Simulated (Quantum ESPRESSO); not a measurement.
# CrCl3: parallel and opposed starts, part 2 of 2

Does CrCl3 prefer parallel or opposed moments?

Quantum ESPRESSO 7.5; LDA with U = 3.5 eV on Cr d (ortho-atomic projectors); plane waves with GBRV 1.5 LDA potentials, no spin-orbit coupling.

So far, absolute magnetization (μB): step 2 (run 1 (ferro ++)) 6.99.

### Step 3. Run 2 (antiferro +−)

Input file pw.in:

```
&CONTROL
  calculation = 'scf'
  prefix = 'pwscf'
  outdir = './tmp'
  pseudo_dir = './pseudo'
  disk_io = 'nowf'
/
&SYSTEM
  ibrav = 0
  celldm(1) = 8
  nat = 8
  ntyp = 3
  ecutwfc = 40
  ecutrho = 280
  nbnd = 47
  occupations = 'smearing'
  smearing = 'fd'
  degauss = 0.00367493
  nspin = 2
  starting_magnetization(1) = 0.2143
  starting_magnetization(2) = -0.2143
  starting_magnetization(3) = 0
/
&ELECTRONS
  conv_thr = 1.6d-08
  electron_maxstep = 150
  mixing_beta = 0.3
/
ATOMIC_SPECIES
Cr1    51.9961 cr_lda_v1.5.uspp.F.UPF
Cr2    51.9961 cr_lda_v1.5.uspp.F.UPF
Cl     35.4500 cl_lda_v1.4.uspp.F.UPF
CELL_PARAMETERS alat
   0.7081878643461    0.4088724541223    1.4082561263661
  -0.7081878643461    0.4088724541223    1.4082561263661
   0.0000000000000   -0.8177449082446    1.4082561263661
ATOMIC_POSITIONS crystal
Cr1     0.3334694100    0.3334694100    0.3334694100
Cr2     0.6665305900    0.6665305900    0.6665305900
Cl      0.7189922000    0.0743753200    0.4306540800
Cl      0.9256246800    0.5693459200    0.2810078000
Cl      0.0743753200    0.4306540800    0.7189922000
Cl      0.5693459200    0.2810078000    0.9256246800
Cl      0.2810078000    0.9256246800    0.5693459200
Cl      0.4306540800    0.7189922000    0.0743753200
K_POINTS automatic
4 4 4 0 0 0
HUBBARD {ortho-atomic}
U Cr1-3d 3.5000
U Cr2-3d 3.5000
```

Started as:

```sh
> OMP_NUM_THREADS=1 mpirun -n 4 pw.x -nk 4 -in pw.in > pw.out
```

The log of the run:

```text
[banner, memory and clock lines left out]
Program PWSCF v.7.5 starts

     Message from routine setup:
     using ibrav=0 with symmetry is DISCOURAGED, use correct ibrav instead

     bravais-lattice index     =            0
     lattice parameter (alat)  =       8.0000  a.u.
     unit-cell volume          =    1252.6773 (a.u.)^3
     number of atoms/cell      =            8
     number of atomic types    =            3
     number of electrons       =        70.00
     number of Kohn-Sham states=           47
     kinetic-energy cutoff     =      40.0000  Ry
     charge density cutoff     =     280.0000  Ry
     scf convergence threshold =      1.6E-08
     mixing beta               =       0.3000
     number of iterations used =            8  plain     mixing
     Exchange-correlation=  SLA  PZ   NOGX NOGC
                           (   1   1   0   0   0   0   0)
     Hubbard projectors: ortho-atomic
     Hubbard parameters of DFT+U (Dudarev formulation) in eV:
     U(Cr1-3d) =  3.5000
     U(Cr2-3d) =  3.5000

     Internal variables: lda_plus_u =T, lda_plus_u_kind = 0

     Internal variables: orbital_resolved =F, hub_pot_fix =F, apply_U = F

     celldm(1)=   8.000000  celldm(2)=   0.000000  celldm(3)=   0.000000
     celldm(4)=   0.000000  celldm(5)=   0.000000  celldm(6)=   0.000000

     crystal axes: (cart. coord. in units of alat)
               a(1) = (   0.708188   0.408872   1.408256 )
               a(2) = (  -0.708188   0.408872   1.408256 )
               a(3) = (   0.000000  -0.817745   1.408256 )

     reciprocal axes: (cart. coord. in units 2 pi/alat)
               b(1) = (  0.706027  0.407625  0.236699 )
               b(2) = ( -0.706027  0.407625  0.236699 )
               b(3) = ( -0.000000 -0.815250  0.236699 )

     PseudoPot. # 1 for Cr read from file:
     cr_lda_v1.5.uspp.F.UPF
     Pseudo is Ultrasoft + core correction, Zval = 14.0

     PseudoPot. # 2 for Cr read from file:
     cr_lda_v1.5.uspp.F.UPF
     Pseudo is Ultrasoft + core correction, Zval = 14.0

     PseudoPot. # 3 for Cl read from file:
     cl_lda_v1.4.uspp.F.UPF
     Pseudo is Ultrasoft + core correction, Zval =  7.0

     atomic species   valence    mass     pseudopotential
     Cr1              14.00    51.99610     Cr( 1.00)
     Cr2              14.00    51.99610     Cr( 1.00)
     Cl                7.00    35.45000     Cl( 1.00)

     Starting magnetic structure
     atomic species   magnetization
     Cr1             0.214
     Cr2            -0.214
     Cl              0.000

      3 Sym. Ops. (no inversion) found

   Cartesian axes

     site n.     atom                  positions (alat units)
         1        Cr1    tau(   1) = (  -0.0000000   0.0000000   1.4088310  )
         2        Cr2    tau(   2) = (  -0.0000000   0.0000000   2.8159374  )
         3        Cl     tau(   3) = (   0.4565099  -0.0277791   1.7237359  )
         4        Cl     tau(   4) = (   0.2523123   0.3814596   2.5010325  )
         5        Cl     tau(   5) = (  -0.2523123  -0.3814596   1.7237359  )
         6        Cl     tau(   6) = (   0.2041976  -0.4092387   2.5010325  )
         7        Cl     tau(   7) = (  -0.4565099   0.0277791   2.5010325  )
         8        Cl     tau(   8) = (  -0.2041976   0.4092387   1.7237359  )

     number of k points=    14  Fermi-Dirac smearing, width (Ry)=  0.0037
                       cart. coord. in units 2pi/alat
        k(    1) = (   0.0000000   0.0000000   0.0000000), wk =   0.0156250
        k(    2) = (  -0.0000000  -0.2038125   0.0591748), wk =   0.0937500
        k(    3) = (   0.0000000   0.4076251  -0.1183497), wk =   0.0468750
        k(    4) = (  -0.1765068  -0.1019063   0.1183497), wk =   0.0937500
        k(    5) = (  -0.1765068   0.5095313  -0.0591748), wk =   0.0937500
        [... 9 further k-points ...]

     Dense  grid:    99037 G-vectors     FFT dimensions: (  72,  72,  72)

     Smooth grid:    42879 G-vectors     FFT dimensions: (  54,  54,  54)

     Check: negative core charge=   -0.000003
     Generating pointlists ...
     new r_m :   0.2291 (alat units)  1.8324 (a.u.) for type    1
     new r_m :   0.2291 (alat units)  1.8324 (a.u.) for type    2
     new r_m :   0.2291 (alat units)  1.8324 (a.u.) for type    3

     Initial potential from superposition of free atoms

     starting charge      67.9999, renormalised to      70.0000

     negative rho (up, down):  4.598E-02 4.598E-02

     STARTING HUBBARD OCCUPATIONS:

     =================== HUBBARD OCCUPATIONS ===================
     ------------------------ ATOM    1 ------------------------
     Tr[ns(  1)] (up, down, total) =   3.40000  0.00000  3.40000
     Atomic magnetic moment for atom   1 =   3.40000
     [... lines left out ...]
     ------------------------ ATOM    2 ------------------------
     Tr[ns(  2)] (up, down, total) =   0.00000  3.40000  3.40000
     Atomic magnetic moment for atom   2 =  -3.40000
     [... lines left out ...]
     Number of occupied Hubbard levels =    6.8000

     Atomic wfc used for Hubbard projectors are orthogonalized

     Starting wfcs are   44 randomized atomic wfcs +    3 random wfcs

     Self-consistent Calculation

     iteration #  1     ecut=    40.00 Ry     beta= 0.30
     Davidson diagonalization with overlap
     ethr =  1.00E-02,  avg # of iterations =  5.1

     =================== HUBBARD OCCUPATIONS ===================
     ------------------------ ATOM    1 ------------------------
     Tr[ns(  1)] (up, down, total) =   3.71139  0.45566  4.16705
     Atomic magnetic moment for atom   1 =   3.25573
     [... lines left out ...]
     ------------------------ ATOM    2 ------------------------
     Tr[ns(  2)] (up, down, total) =   0.45565  3.71139  4.16704
     Atomic magnetic moment for atom   2 =  -3.25574
     [... lines left out ...]
     Number of occupied Hubbard levels =    8.3341

     Threshold (ethr) on eigenvalues was too large:
     Diagonalizing with lowered threshold

     Davidson diagonalization with overlap
     ethr =  4.77E-04,  avg # of iterations =  2.0

     negative rho (up, down):  4.506E-02 4.506E-02

     total energy              =    -550.98047063 Ry
     estimated scf accuracy    <       0.40074213 Ry

     total magnetization       =    -0.00 Bohr mag/cell
     absolute magnetization    =     6.98 Bohr mag/cell

     iteration #  2     ecut=    40.00 Ry     beta= 0.30
     Davidson diagonalization with overlap
     ethr =  5.72E-04,  avg # of iterations =  2.2

     negative rho (up, down):  4.432E-02 4.432E-02

     total energy              =    -551.01202417 Ry
     estimated scf accuracy    <       0.08662071 Ry

     total magnetization       =     0.00 Bohr mag/cell
     absolute magnetization    =     6.80 Bohr mag/cell

     [... further iterations left out ...]

     iteration # 12     ecut=    40.00 Ry     beta= 0.30
     Davidson diagonalization with overlap
     ethr =  1.12E-09,  avg # of iterations =  2.0

     negative rho (up, down):  4.604E-02 4.604E-02

     total energy              =    -551.03232087 Ry
     estimated scf accuracy    <       0.00000008 Ry

     total magnetization       =    -0.00 Bohr mag/cell
     absolute magnetization    =     6.85 Bohr mag/cell

     iteration # 13     ecut=    40.00 Ry     beta= 0.30
     Davidson diagonalization with overlap
     ethr =  1.11E-10,  avg # of iterations =  2.0

     negative rho (up, down):  4.604E-02 4.604E-02

     Magnetic moment per site  (integrated on atomic sphere of radius R)
     atom   1 (R=0.229)  charge= 11.7067  magn=  2.7936
     atom   2 (R=0.229)  charge= 11.7067  magn= -2.7935
     atom   3 (R=0.229)  charge=  5.0862  magn=  0.0001
     atom   4 (R=0.229)  charge=  5.0862  magn= -0.0001
     atom   5 (R=0.229)  charge=  5.0862  magn=  0.0001
     atom   6 (R=0.229)  charge=  5.0862  magn= -0.0001
     atom   7 (R=0.229)  charge=  5.0862  magn= -0.0001
     atom   8 (R=0.229)  charge=  5.0862  magn=  0.0001

     End of self-consistent calculation

     =================== HUBBARD OCCUPATIONS ===================
     ------------------------ ATOM    1 ------------------------
     Tr[ns(  1)] (up, down, total) =   3.72607  0.56133  4.28740
     Atomic magnetic moment for atom   1 =   3.16474
     [... lines left out ...]
     ------------------------ ATOM    2 ------------------------
     Tr[ns(  2)] (up, down, total) =   0.56133  3.72607  4.28739
     Atomic magnetic moment for atom   2 =  -3.16474
     [... lines left out ...]
     Number of occupied Hubbard levels =    8.5748

     [... lines left out ...]
     the Fermi energy is     3.9863 ev

!    total energy              =    -551.03232090 Ry
     estimated scf accuracy    <       0.00000002 Ry
     smearing contrib. (-TS)   =      -0.00000000 Ry
     internal energy E=F+TS    =    -551.03232090 Ry

     The total energy is F=E-TS. E is the sum of the following terms:
     one-electron contribution =    -381.06307988 Ry
     hartree contribution      =     210.00683238 Ry
     xc contribution           =    -100.66977198 Ry
     ewald contribution        =    -279.55707599 Ry
     Hubbard energy            =       0.25077457 Ry

     total magnetization       =     0.00 Bohr mag/cell
     absolute magnetization    =     6.85 Bohr mag/cell

     convergence has been achieved in  13 iterations
```

The job ended after 70 s (4 MPI ranks of AMD EPYC 9R14 (Zen 4), shared host; peak memory 0.98 GiB).

Spin moment in the atom's sphere by atom:

| atom | spin moment in the atom's sphere (μB) |
| --- | --- |
| Cr1 | 2.79 |
| Cr2 | -2.79 |
| Cl3 | 0.00 |
| Cl4 | 0.00 |
| Cl5 | 0.00 |
| Cl6 | 0.00 |
| Cl7 | 0.00 |
| Cl8 | 0.00 |

This step gave:

```yaml
smearing_term_ts: 1.21e-10 eV
magnetization: 0 μB
absolute_magnetization: 6.846 μB
final_state: antiferromagnetic
```

Spin density in the ac plane of the conventional cell at fractional y = 0.000, with atoms of Cr and Cl within 0.2 Å of it.

Values in e/Å³, 13 rows by 16 columns, each cell a mean:
```
 0.0  0.0  0.0  0.0  0.0  0.0  0.0  0.0  0.0  0.0  0.0  0.0  0.0  0.0  0.0  0.0
 0.0  0.0  0.0  0.0  0.0  0.0  0.0  0.0  0.0  0.0  0.0  0.0  0.0  0.0  0.0  0.0
 0.0  0.0  0.0  0.0  0.0  0.0  0.0  0.0  0.0  0.0  0.0  0.0  0.0  0.0  0.0  0.0
 0.5  0.2  0.1  0.0  0.0  0.0  0.0  0.0  0.0  0.0  0.0  0.0  0.0  0.0  0.0  0.3
 2.2  0.9  0.2  0.0  0.0  0.0  0.0  0.0  0.0  0.0  0.0  0.0  0.0  0.1  0.5  1.8
 0.0  0.0  0.0  0.0  0.0  0.0  0.0  0.0  0.0  0.0  0.0  0.0  0.0  0.0  0.0  0.0
 0.0  0.0  0.0  0.0  0.0  0.0  0.0  0.0  0.0  0.0  0.0  0.0  0.0  0.0  0.0  0.0
-0.1  0.0  0.0  0.0  0.0  0.0  0.0  0.0  0.0  0.0  0.0  0.0  0.0  0.0  0.0  0.0
-2.5 -1.0 -0.2  0.0  0.0  0.0  0.0  0.0  0.0  0.0  0.0  0.0  0.0 -0.1 -0.5 -1.8
-0.2 -0.1  0.0  0.0  0.0  0.0  0.0  0.0  0.0  0.0  0.0  0.0  0.0  0.0 -0.1 -0.2
 0.0  0.0  0.0  0.0  0.0  0.0  0.0  0.0  0.0  0.0  0.0  0.0  0.0  0.0  0.0  0.0
 0.0  0.0  0.0  0.0  0.0  0.0  0.0  0.0  0.0  0.0  0.0  0.0  0.0  0.0  0.0  0.0
 0.0  0.0  0.0  0.0  0.0  0.0  0.0  0.0  0.0  0.0  0.0  0.0  0.0  0.0  0.0  0.0
```
Columns run along a (6.0 Å), rows up along c (17.9 Å), edges of the conventional cell, whose origin can differ from the input's. Atoms in or near the plane, at fractional coordinates: Cr at (0.00, 0.67), Cr at (0.00, 0.33), Cl at (0.31, 0.26), Cl at (0.64, 0.07), Cl at (0.36, 0.93), Cl at (0.67, 0.41), Cl at (0.69, 0.74), Cl at (0.33, 0.59).

Valence density in the ac plane of the conventional cell at fractional y = 0.000, with atoms of Cr and Cl within 0.2 Å of it. It is the smooth field of the valence electrons, not physical close to the nuclei.

Values in units of 1e0 e/Å³, 13 rows by 16 columns, each cell a mean:
```
0.0 0.0 0.1 0.4 1.1 0.8 0.9 1.0 0.4 0.1 0.1 0.0 0.0 0.0 0.0 0.0
0.0 0.0 0.1 0.3 0.7 0.8 0.9 0.7 0.2 0.1 0.0 0.0 0.0 0.0 0.0 0.0
0.0 0.0 0.0 0.0 0.0 0.0 0.0 0.0 0.1 0.3 0.6 0.6 0.4 0.2 0.1 0.0
1.6 0.7 0.2 0.1 0.1 0.0 0.0 0.1 0.5 1.2 1.2 1.1 1.4 0.7 0.4 1.2
7.1 4.3 0.7 0.5 0.7 0.7 0.6 0.3 0.1 0.1 0.1 0.1 0.2 0.3 1.8 7.4
0.1 0.1 0.3 0.9 1.3 0.9 1.3 0.7 0.2 0.1 0.0 0.0 0.1 0.1 0.1 0.1
0.0 0.0 0.0 0.0 0.1 0.1 0.1 0.0 0.0 0.1 0.1 0.1 0.1 0.0 0.0 0.0
0.1 0.1 0.1 0.1 0.0 0.0 0.0 0.1 0.5 1.2 1.2 1.2 1.4 0.6 0.2 0.1
8.1 4.6 0.6 0.2 0.2 0.2 0.2 0.1 0.2 0.3 0.5 0.5 0.4 0.4 1.9 8.0
0.6 0.3 0.4 1.1 1.5 1.1 1.5 0.8 0.2 0.1 0.0 0.0 0.1 0.1 0.2 0.5
0.0 0.0 0.1 0.2 0.3 0.4 0.3 0.1 0.1 0.0 0.0 0.0 0.0 0.0 0.0 0.0
0.0 0.0 0.0 0.0 0.0 0.0 0.1 0.2 0.6 1.0 0.7 1.0 0.6 0.2 0.0 0.0
0.0 0.0 0.0 0.0 0.0 0.1 0.1 0.2 0.6 0.9 0.8 1.0 0.6 0.2 0.0 0.0
```
Columns run along a (6.0 Å), rows up along c (17.9 Å), edges of the conventional cell, whose origin can differ from the input's. Atoms in or near the plane, at fractional coordinates: Cr at (0.00, 0.67), Cr at (0.00, 0.33), Cl at (0.31, 0.26), Cl at (0.64, 0.07), Cl at (0.36, 0.93), Cl at (0.67, 0.41), Cl at (0.69, 0.74), Cl at (0.33, 0.59).

### Step 4. The states side by side

An order is kept where moments of 0.15 μB or more survive with the typed signs; meshes match where a doubled cell samples the same k points as the first cell.

Orders:

| start | final state | typed order kept | energy over the lowest (meV a seeded atom) | largest site moment (μB) | net moment (μB a cell of the first run) | mesh matched | CPU time (s) |
| --- | --- | --- | --- | --- | --- | --- | --- |
| ferro ++ | ferromagnetic | yes | 0 | 2.823 | 6 | yes | 241.7 |
| antiferro +- | antiferromagnetic | yes | 19.91 | 2.794 | 0 | yes | 278.1 |

### Step 5. Occupations of the corrected shells in the lowest state

Occupations of the Hubbard shells:

| block | type | shell | spin | electrons | occupation numbers |
| --- | --- | --- | --- | --- | --- |
| 1 | Cr | 3d | up | 3.74 | 0.388 0.388 0.988 0.988 0.988 |
| 1 | Cr | 3d | down | 0.5481 | 0.048 0.053 0.053 0.198 0.198 |
| 2 | Cr | 3d | up | 3.74 | 0.388 0.388 0.988 0.988 0.988 |
| 2 | Cr | 3d | down | 0.5481 | 0.048 0.053 0.053 0.198 0.198 |

### Step 6. Summary of results

```yaml
lowest_state_found: ferromagnetic (from ferro ++)
largest_site_moment: 2.82 μB
next_state_with_moments: antiferromagnetic, 19.9 meV a seeded atom higher
```

Only these 2 starts were compared; other wavevectors, canted and longer-period orders were not.

[Logs and program files are shortened in this print: banners, set-up blocks, solver, clock and traceback lines can be left out without a mark of their own.]

[Logs are printed without paths, hosts, clocks, repeated set-up lines and the standing remarks that a program may print on its own settings, such as how far it seeks lower states.]

[Hosts, paths, dates, database ids (printed as entryN), source tags and the programs' standing remarks are cut or masked in the printed files.]

[Where a cell is said to come from a database of computed structures, the database is the Materials Project.]
